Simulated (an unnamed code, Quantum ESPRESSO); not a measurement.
# InTe (Fm-3m): electron–phonon coupling with Quantum ESPRESSO, part 4 of 7

Each step names its level of theory.

So far, highest frequency, solved or plainly interpolated (cm⁻¹): step 4 (phonons and couplings with ph.x: Fermi–Dirac smearing of …) 119. The relaxed cell has a = 6.166 Å (conventional setting).

**6. Second program, linear response: Fermi–Dirac smearing of 0.1 eV**

Level of this step: DFT PBEsol, scalar-relativistic, plane waves, GBRV ultrasoft pseudopotentials (Quantum ESPRESSO).

ph.x gives each mode's frequency and linewidth; λ of a mode follows from Gaussian double-delta sums over the k mesh, here at four widths.

ph.in

```
phonons and couplings
 &inputph
    prefix='x',
    outdir='./tmp',
    tr2_ph=1.0d-15,
    fildyn='x.dyn',
    fildvscf='dvscf',
    ldisp=.true.,
    nq1=2,
    nq2=2,
    nq3=2,
    electron_phonon='simple',
    el_ph_ngauss=0,
    el_ph_sigma=0.00734986,
    el_ph_nsigma=4,
    alpha_mix(1)=0.5,
    amass(1)=114.818,
    amass(2)=127.6,
 /
```

Started as:

```console
$ OMP_NUM_THREADS=1 mpirun -n 4 ph.x -nk 4 -in ph.in > ph.x.log
```

What it wrote:

```text
[banner, memory and clock lines left out]
Program PHONON v.7.5

     ./tmp/x.save/

     IMPORTANT: XC functional enforced from input :
     Exchange-correlation= PBESOL
                           (   1   4  10   8   0   0   0)
     Any further DFT definition will be discarded
     Please, verify this is what you really want

     G-vector sticks info

     Reading collected, re-writing distributed wavefunctions in ./tmp/

     Dynamical matrices for ( 2, 2, 2)  uniform grid of q-points
     (   3 q-points):
       N         xq(1)         xq(2)         xq(3)
       1   0.000000000   0.000000000   0.000000000
       2  -0.353553391  -0.353553391   0.353553391
       3  -0.707106781   0.000000000   0.000000000

     Number and degeneracy of irreps per q-point
       N         xq(1)         xq(2)         xq(3)   N irreps
       1   0.000000000   0.000000000   0.000000000       2
        3   3
       2  -0.353553391  -0.353553391   0.353553391       4
        1   2   1   2
       3  -0.707106781   0.000000000   0.000000000       4
        1   1   2   2

     Saving dvscf to file. Distribute only q points, not irreducible representations.

     Calculation of q =    0.0000000   0.0000000   0.0000000

     phonons and couplings

     bravais-lattice index     =            0
     lattice parameter (alat)  =       8.2394  a.u.
     unit-cell volume          =     395.5278 (a.u.)^3
     number of atoms/cell      =            2
     number of atomic types    =            2
     kinetic-energy cut-off    =      35.0000  Ry
     charge density cut-off    =     280.0000  Ry
     convergence threshold     =      1.0E-15
     beta                      =       0.5000
     number of iterations used =            4
     Exchange-correlation= PBESOL
                           (   1   4  10   8   0   0   0)

     celldm(1)=    8.23943  celldm(2)=    0.00000  celldm(3)=    0.00000
     celldm(4)=    0.00000  celldm(5)=    0.00000  celldm(6)=    0.00000

     crystal axes: (cart. coord. in units of alat)
               a(1) = (  0.0000  0.7071  0.7071 )
               a(2) = (  0.7071  0.0000  0.7071 )
               a(3) = (  0.7071  0.7071  0.0000 )

     reciprocal axes: (cart. coord. in units 2 pi/alat)
               b(1) = ( -0.7071  0.7071  0.7071 )
               b(2) = (  0.7071 -0.7071  0.7071 )
               b(3) = (  0.7071  0.7071 -0.7071 )

     Atoms inside the unit cell:

     Cartesian axes

     site n.  atom      mass           positions (alat units)
        1  In    114.8180   tau(    1) = (    0.00000    0.00000    0.00000  )
        2  Te    127.6000   tau(    2) = (    0.70711    0.70711    0.70711  )

     Computing dynamical matrix for
                    q = (   0.0000000   0.0000000   0.0000000 )

     49 Sym.Ops. (with q -> -q+G )

     G cutoff =  481.4963  (  30923 G-vectors)     FFT grid: ( 45, 45, 45)
     G cutoff =  240.7481  (  11017 G-vectors)  smooth grid: ( 32, 32, 32)

     number of k points=    16  Fermi-Dirac smearing, width (Ry)=  0.0073

     PseudoPot. # 1 for In read from file:
     ./pseudo/In.upf
     Pseudo is Ultrasoft + core correction, Zval = 13.0
     Using radial grid of  889 points,  6 beta functions with:
                l(1) =   0
                l(2) =   0
                l(3) =   1
                l(4) =   1
                l(5) =   2
                l(6) =   2
     Q(r) pseudized with  6 coefficients,  rinner =    1.400   1.400   1.400
                                                       1.400   1.400

     PseudoPot. # 2 for Te read from file:
     ./pseudo/Te.upf
     Pseudo is Ultrasoft + core correction, Zval =  6.0
     Using radial grid of  891 points,  5 beta functions with:
                l(1) =   0
                l(2) =   0
                l(3) =   1
                l(4) =   1
                l(5) =   2
     Q(r) pseudized with  6 coefficients,  rinner =    1.800   1.800   1.800
                                                       1.800   1.800

     Mode symmetry, O_h (m-3m)  point group:

     Atomic displacements:
     There are    2 irreducible representations

     Representation     1      3 modes -  To be done

     Representation     2      3 modes -  To be done

     Alpha used in Ewald sum =   2.7000

     Representation #   1 modes #   1   2   3

     Self-consistent Calculation

     Pert. #  1: Fermi energy shift (Ry) =    -1.8310E-26     1.2539E-37
     Pert. #  2: Fermi energy shift (Ry) =    -2.1541E-27     2.8212E-37
     Pert. #  3: Fermi energy shift (Ry) =     2.6926E-27     6.8962E-37

      thresh= 1.000E-02 alpha_mix =  0.500 |ddv_scf|^2 =  2.460E-08

     Pert. #  1: Fermi energy shift (Ry) =    -1.2925E-26     1.2245E-39
     Pert. #  2: Fermi energy shift (Ry) =    -2.6926E-28     1.8367E-40
     Pert. #  3: Fermi energy shift (Ry) =     2.1541E-27    -1.5918E-39

      thresh= 1.569E-05 alpha_mix =  0.500 |ddv_scf|^2 =  1.812E-09

     Pert. #  1: Fermi energy shift (Ry) =     8.1453E-27     6.5050E-41
     Pert. #  2: Fermi energy shift (Ry) =    -1.9858E-27    -3.8265E-41
     Pert. #  3: Fermi energy shift (Ry) =    -1.0064E-26     4.5918E-41

      thresh= 4.257E-06 alpha_mix =  0.500 |ddv_scf|^2 =  2.863E-10

     Pert. #  1: Fermi energy shift (Ry) =     2.6253E-27    -1.5306E-41
     Pert. #  2: Fermi energy shift (Ry) =     3.3658E-27     7.6530E-41
     Pert. #  3: Fermi energy shift (Ry) =     5.7892E-27    -2.9081E-40

      thresh= 1.692E-06 alpha_mix =  0.500 |ddv_scf|^2 =  1.049E-12

     Pert. #  1: Fermi energy shift (Ry) =     1.5011E-26    -5.7397E-42
     Pert. #  2: Fermi energy shift (Ry) =    -4.0390E-28     9.5662E-42
     Pert. #  3: Fermi energy shift (Ry) =     1.3934E-26    -9.5662E-42

      thresh= 1.024E-07 alpha_mix =  0.500 |ddv_scf|^2 =  1.095E-13

     Pert. #  1: Fermi energy shift (Ry) =     6.6643E-27    -7.6530E-42
[...]
thresh= 3.309E-08 alpha_mix =  0.500 |ddv_scf|^2 =  5.599E-16

     End of self-consistent calculation

     Convergence has been achieved

     Representation #   2 modes #   4   5   6

     Self-consistent Calculation

[...]
thresh= 1.000E-02 alpha_mix =  0.500 |ddv_scf|^2 =  1.594E-06

[...]
thresh= 1.263E-04 alpha_mix =  0.500 |ddv_scf|^2 =  9.054E-09

[...]
thresh= 9.515E-06 alpha_mix =  0.500 |ddv_scf|^2 =  5.245E-10

[...]
thresh= 2.290E-06 alpha_mix =  0.500 |ddv_scf|^2 =  3.813E-11

[...]
Pert. #  2: Fermi energy shift (Ry) =    -4.8468E-27     7.6530E-42
     Pert. #  3: Fermi energy shift (Ry) =    -1.7771E-26    -5.3571E-41

[...]
k = 0.7071-0.2357-0.4714 (  1380 PWs)   bands (ev):

[...]
18.6501  19.7996  22.6774

          k = 0.0000-0.2357-0.4714 (  1380 PWs)   bands (ev):

[...]
18.6501  19.7996  22.6774

          k =-0.3536 0.5893-0.1179 (  1400 PWs)   bands (ev):

[...]
19.4139  21.2556  22.1894

          k =-1.0607 0.5893-0.1179 (  1400 PWs)   bands (ev):

[...]
19.4139  21.2556  22.1894

          k = 0.2357-0.0000-0.7071 (  1396 PWs)   bands (ev):

    -6.6564  -6.4980  -6.4778  -6.4467  -6.4299  -2.7337   2.8039   3.2409
     4.1973   7.3499  11.9464  12.0811  14.6919  15.6559  17.3363  19.8622
    20.2546  20.9265  21.4530

          k =-0.4714-0.0000-0.7071 (  1396 PWs)   bands (ev):

    -6.6564  -6.4980  -6.4778  -6.4467  -6.4299  -2.7337   2.8039   3.2409
     4.1973   7.3499  11.9464  12.0811  14.6919  15.6559  17.3363  19.8622
    20.2546  20.9265  21.4530

          k =-0.0000-0.7071 0.2357 (  1396 PWs)   bands (ev):

    -6.6564  -6.4980  -6.4778  -6.4467  -6.4299  -2.7337   2.8039   3.2409
     4.1973   7.3499  11.9464  12.0811  14.6919  15.6559  17.3363  19.8622
    20.2546  20.9265  21.4530

          k =-0.7071-0.7071 0.2357 (  1379 PWs)   bands (ev):

    -6.6293  -6.4875  -6.4858  -6.4415  -6.4415  -3.3362   2.9831   5.2020
     5.2020   5.8096  11.1675  13.6376  14.2424  14.2424  17.5562  18.7939
    18.7939  18.8883  21.3155

     the Fermi energy is     7.9544 ev

     Writing config to output data dir ./tmp/_ph0/x.q_3/x.save/ :
     XML data file

     phonons and couplings

     bravais-lattice index     =            0
     lattice parameter (alat)  =       8.2394  a.u.
     unit-cell volume          =     395.5278 (a.u.)^3
     number of atoms/cell      =            2
     number of atomic types    =            2
     kinetic-energy cut-off    =      35.0000  Ry
     charge density cut-off    =     280.0000  Ry
     convergence threshold     =      1.0E-15
     beta                      =       0.5000
     number of iterations used =            4
     Exchange-correlation= PBESOL
                           (   1   4  10   8   0   0   0)

     celldm(1)=    8.23943  celldm(2)=    0.00000  celldm(3)=    0.00000
     celldm(4)=    0.00000  celldm(5)=    0.00000  celldm(6)=    0.00000

     crystal axes: (cart. coord. in units of alat)
               a(1) = (  0.0000  0.7071  0.7071 )
               a(2) = (  0.7071  0.0000  0.7071 )
               a(3) = (  0.7071  0.7071  0.0000 )

     reciprocal axes: (cart. coord. in units 2 pi/alat)
               b(1) = ( -0.7071  0.7071  0.7071 )
               b(2) = (  0.7071 -0.7071  0.7071 )
               b(3) = (  0.7071  0.7071 -0.7071 )

     Atoms inside the unit cell:

     Cartesian axes

     site n.  atom      mass           positions (alat units)
        1  In    114.8180   tau(    1) = (    0.00000    0.00000    0.00000  )
        2  Te    127.6000   tau(    2) = (    0.70711    0.70711    0.70711  )

     Computing dynamical matrix for
                    q = (  -0.7071068   0.0000000   0.0000000 )

     17 Sym.Ops. (with q -> -q+G )

     G cutoff =  481.4963  (  30923 G-vectors)     FFT grid: ( 45, 45, 45)
     G cutoff =  240.7481  (  11017 G-vectors)  smooth grid: ( 32, 32, 32)

     number of k points=    60  Fermi-Dirac smearing, width (Ry)=  0.0073

     PseudoPot. # 1 for In read from file:
     ./pseudo/In.upf
     Pseudo is Ultrasoft + core correction, Zval = 13.0
     Using radial grid of  889 points,  6 beta functions with:
[...]
l(4) =   1
                l(5) =   2
                l(6) =   2
     Q(r) pseudized with  6 coefficients,  rinner =    1.400   1.400   1.400
                                                       1.400   1.400

     PseudoPot. # 2 for Te read from file:
     ./pseudo/Te.upf
     Pseudo is Ultrasoft + core correction, Zval =  6.0
     Using radial grid of  891 points,  5 beta functions with:
                l(1) =   0
                l(2) =   0
                l(3) =   1
                l(4) =   1
                l(5) =   2
     Q(r) pseudized with  6 coefficients,  rinner =    1.800   1.800   1.800
                                                       1.800   1.800

     Mode symmetry, D_4h(4/mmm) point group:

     Atomic displacements:
     There are    4 irreducible representations

     Representation     1      1 modes -  To be done

     Representation     2      1 modes -  To be done

     Representation     3      2 modes -  To be done

     Representation     4      2 modes -  To be done

     Alpha used in Ewald sum =   2.7000

     Representation #   1 mode #   1

     Self-consistent Calculation

[...]
End of self-consistent calculation

     Convergence has been achieved

     Representation #   2 mode #   2

     Self-consistent Calculation

[...]
End of self-consistent calculation

     Convergence has been achieved

     Representation #   3 modes #   3   4

     Self-consistent Calculation

[...]
End of self-consistent calculation

     Convergence has been achieved

     Representation #   4 modes #   5   6

     Self-consistent Calculation

      thresh= 1.000E-02 alpha_mix =  0.500 |ddv_scf|^2 =  6.368E-06

      thresh= 2.523E-04 alpha_mix =  0.500 |ddv_scf|^2 =  3.410E-07

      thresh= 5.839E-05 alpha_mix =  0.500 |ddv_scf|^2 =  3.811E-09

      thresh= 6.173E-06 alpha_mix =  0.500 |ddv_scf|^2 =  1.344E-10

      thresh= 1.159E-06 alpha_mix =  0.500 |ddv_scf|^2 =  2.084E-12

      thresh= 1.444E-07 alpha_mix =  0.500 |ddv_scf|^2 =  9.626E-14

      thresh= 3.103E-08 alpha_mix =  0.500 |ddv_scf|^2 =  1.380E-15

      thresh= 3.715E-09 alpha_mix =  0.500 |ddv_scf|^2 =  5.317E-17

     End of self-consistent calculation

     Convergence has been achieved

     Number of q in the star =    3
     List of q in the star:
          1  -0.707106781  -0.000000000   0.000000000
          2   0.000000000  -0.000000000  -0.707106781
          3  -0.000000000  -0.707106781   0.000000000

     Diagonalizing the dynamical matrix

     q = (   -0.707106781   0.000000000   0.000000000 )

 **************************************************************************
     freq (    1) =       0.895558 [THz] =      29.872590 [cm-1]
     freq (    2) =       0.895558 [THz] =      29.872590 [cm-1]
     freq (    3) =       1.265139 [THz] =      42.200482 [cm-1]
     freq (    4) =       2.890101 [THz] =      96.403380 [cm-1]
     freq (    5) =       2.890101 [THz] =      96.403380 [cm-1]
     freq (    6) =       3.551935 [THz] =     118.479806 [cm-1]
 **************************************************************************

     Mode symmetry, D_4h(4/mmm) point group:

     freq (   1-   2) =         29.9  [cm-1]   --> E_u  X_5' M_5'
     freq (   3-   3) =         42.2  [cm-1]   --> A_2u X_4' M_4'
     freq (   4-   5) =         96.4  [cm-1]   --> E_u  X_5' M_5'
     freq (   6-   6) =        118.5  [cm-1]   --> A_2u X_4' M_4'

     Gaussian Broadening:   0.007 Ry, ngauss=   0
     DOS = 20.472558 states/spin/Ry/Unit Cell at Ef=  7.923883 eV
     double delta at Ef =**********
[...]
Gaussian Broadening:   0.015 Ry, ngauss=   0
     DOS = 12.153968 states/spin/Ry/Unit Cell at Ef=  7.949061 eV
     double delta at Ef =361.035008
[...]
Gaussian Broadening:   0.022 Ry, ngauss=   0
     DOS =  8.976852 states/spin/Ry/Unit Cell at Ef=  7.968592 eV
     double delta at Ef =189.846397
[...]
lambda(    5)=  0.1374   gamma=    9.84 GHz
     lambda(    6)=  0.0618   gamma=    6.69 GHz

     Gaussian Broadening:   0.029 Ry, ngauss=   0
     DOS =  7.603316 states/spin/Ry/Unit Cell at Ef=  7.979650 eV
     double delta at Ef =136.895572
     lambda(    1)=  0.2782   gamma=    1.62 GHz
     lambda(    2)=  0.2782   gamma=    1.62 GHz
     lambda(    3)=  0.2162   gamma=    2.51 GHz
     lambda(    4)=  0.1389   gamma=    8.42 GHz
     lambda(    5)=  0.1389   gamma=    8.42 GHz
     lambda(    6)=  0.0568   gamma=    5.20 GHz
```

This step gave:

```
omega log against width : 7.632, 8.114, 7.935, 7.663 meV, at widths 0.1 to 0.4 eV
```

As ph.x prints them, no sum rule imposed; at the zone centre the sum is no linewidth. Double-delta sums:

```csv
q1,q2,q3,star,mode,omega (meV),"lambda_q, sigma 0.1 eV","lambda_q, sigma 0.2 eV","lambda_q, sigma 0.3 eV","lambda_q, sigma 0.4 eV",half width at sigma 0.2 (meV)
0,0,0,1,1,-0.9854,0,0,0,0,0
0,0,0,1,2,-0.9854,0,0,0,0,0
0,0,0,1,3,-0.9854,0,0,0,0,0
0,0,0,1,4,10.95,0,0,0,0,0
0,0,0,1,5,10.95,0,0,0,0,0
0,0,0,1,6,10.95,0,0,0,0,0
0,0,0.5,4,1,8.57,1.564,1.295,0.9539,0.7277,0.2669
0,0,0.5,4,2,9.847,0.1845,0.2105,0.1595,0.1184,0.05728
0,0,0.5,4,3,9.847,0.1845,0.2105,0.1595,0.1184,0.05728
0,0,0.5,4,4,10.61,0.159,0.1513,0.1185,0.0967,0.04781
0,0,0.5,4,5,10.61,0.159,0.1513,0.1185,0.0967,0.04781
0,0,0.5,4,6,14.71,0.0805,0.0756,0.0651,0.063,0.04595
0,0.5,0.5,3,1,3.704,0.2459,0.1927,0.2325,0.2782,0.007403
0,0.5,0.5,3,2,3.704,0.2459,0.1927,0.2325,0.2782,0.007403
0,0.5,0.5,3,3,5.232,1.224,0.5143,0.3154,0.2162,0.0395
0,0.5,0.5,3,4,11.95,0.123,0.1378,0.1374,0.1389,0.05521
0,0.5,0.5,3,5,11.95,0.123,0.1378,0.1374,0.1389,0.05521
0,0.5,0.5,3,6,14.69,0.1987,0.0843,0.0618,0.0568,0.05103
```

Mean over the q mesh without its centre; few wavevectors enter, so none of the widths can be taken as converged. Coupling constant λ, lambda against Gaussian width:

```csv
Gaussian width (eV),"coupling constant λ, lambda"
0.100,2.26
0.200,1.74
0.300,1.38
0.400,1.17
```

λ runs from 2.26 at 0.1 eV to 1.17 at 0.4 eV.

[end of part 4 of 7]

[Logs are printed without paths, hosts, clocks, repeated set-up lines and the standing remarks that a program may print on its own settings, such as how far it seeks lower states.]

[Hosts, paths, dates, database ids (printed as entryN), source tags and the programs' standing remarks are cut or masked in the printed files.]
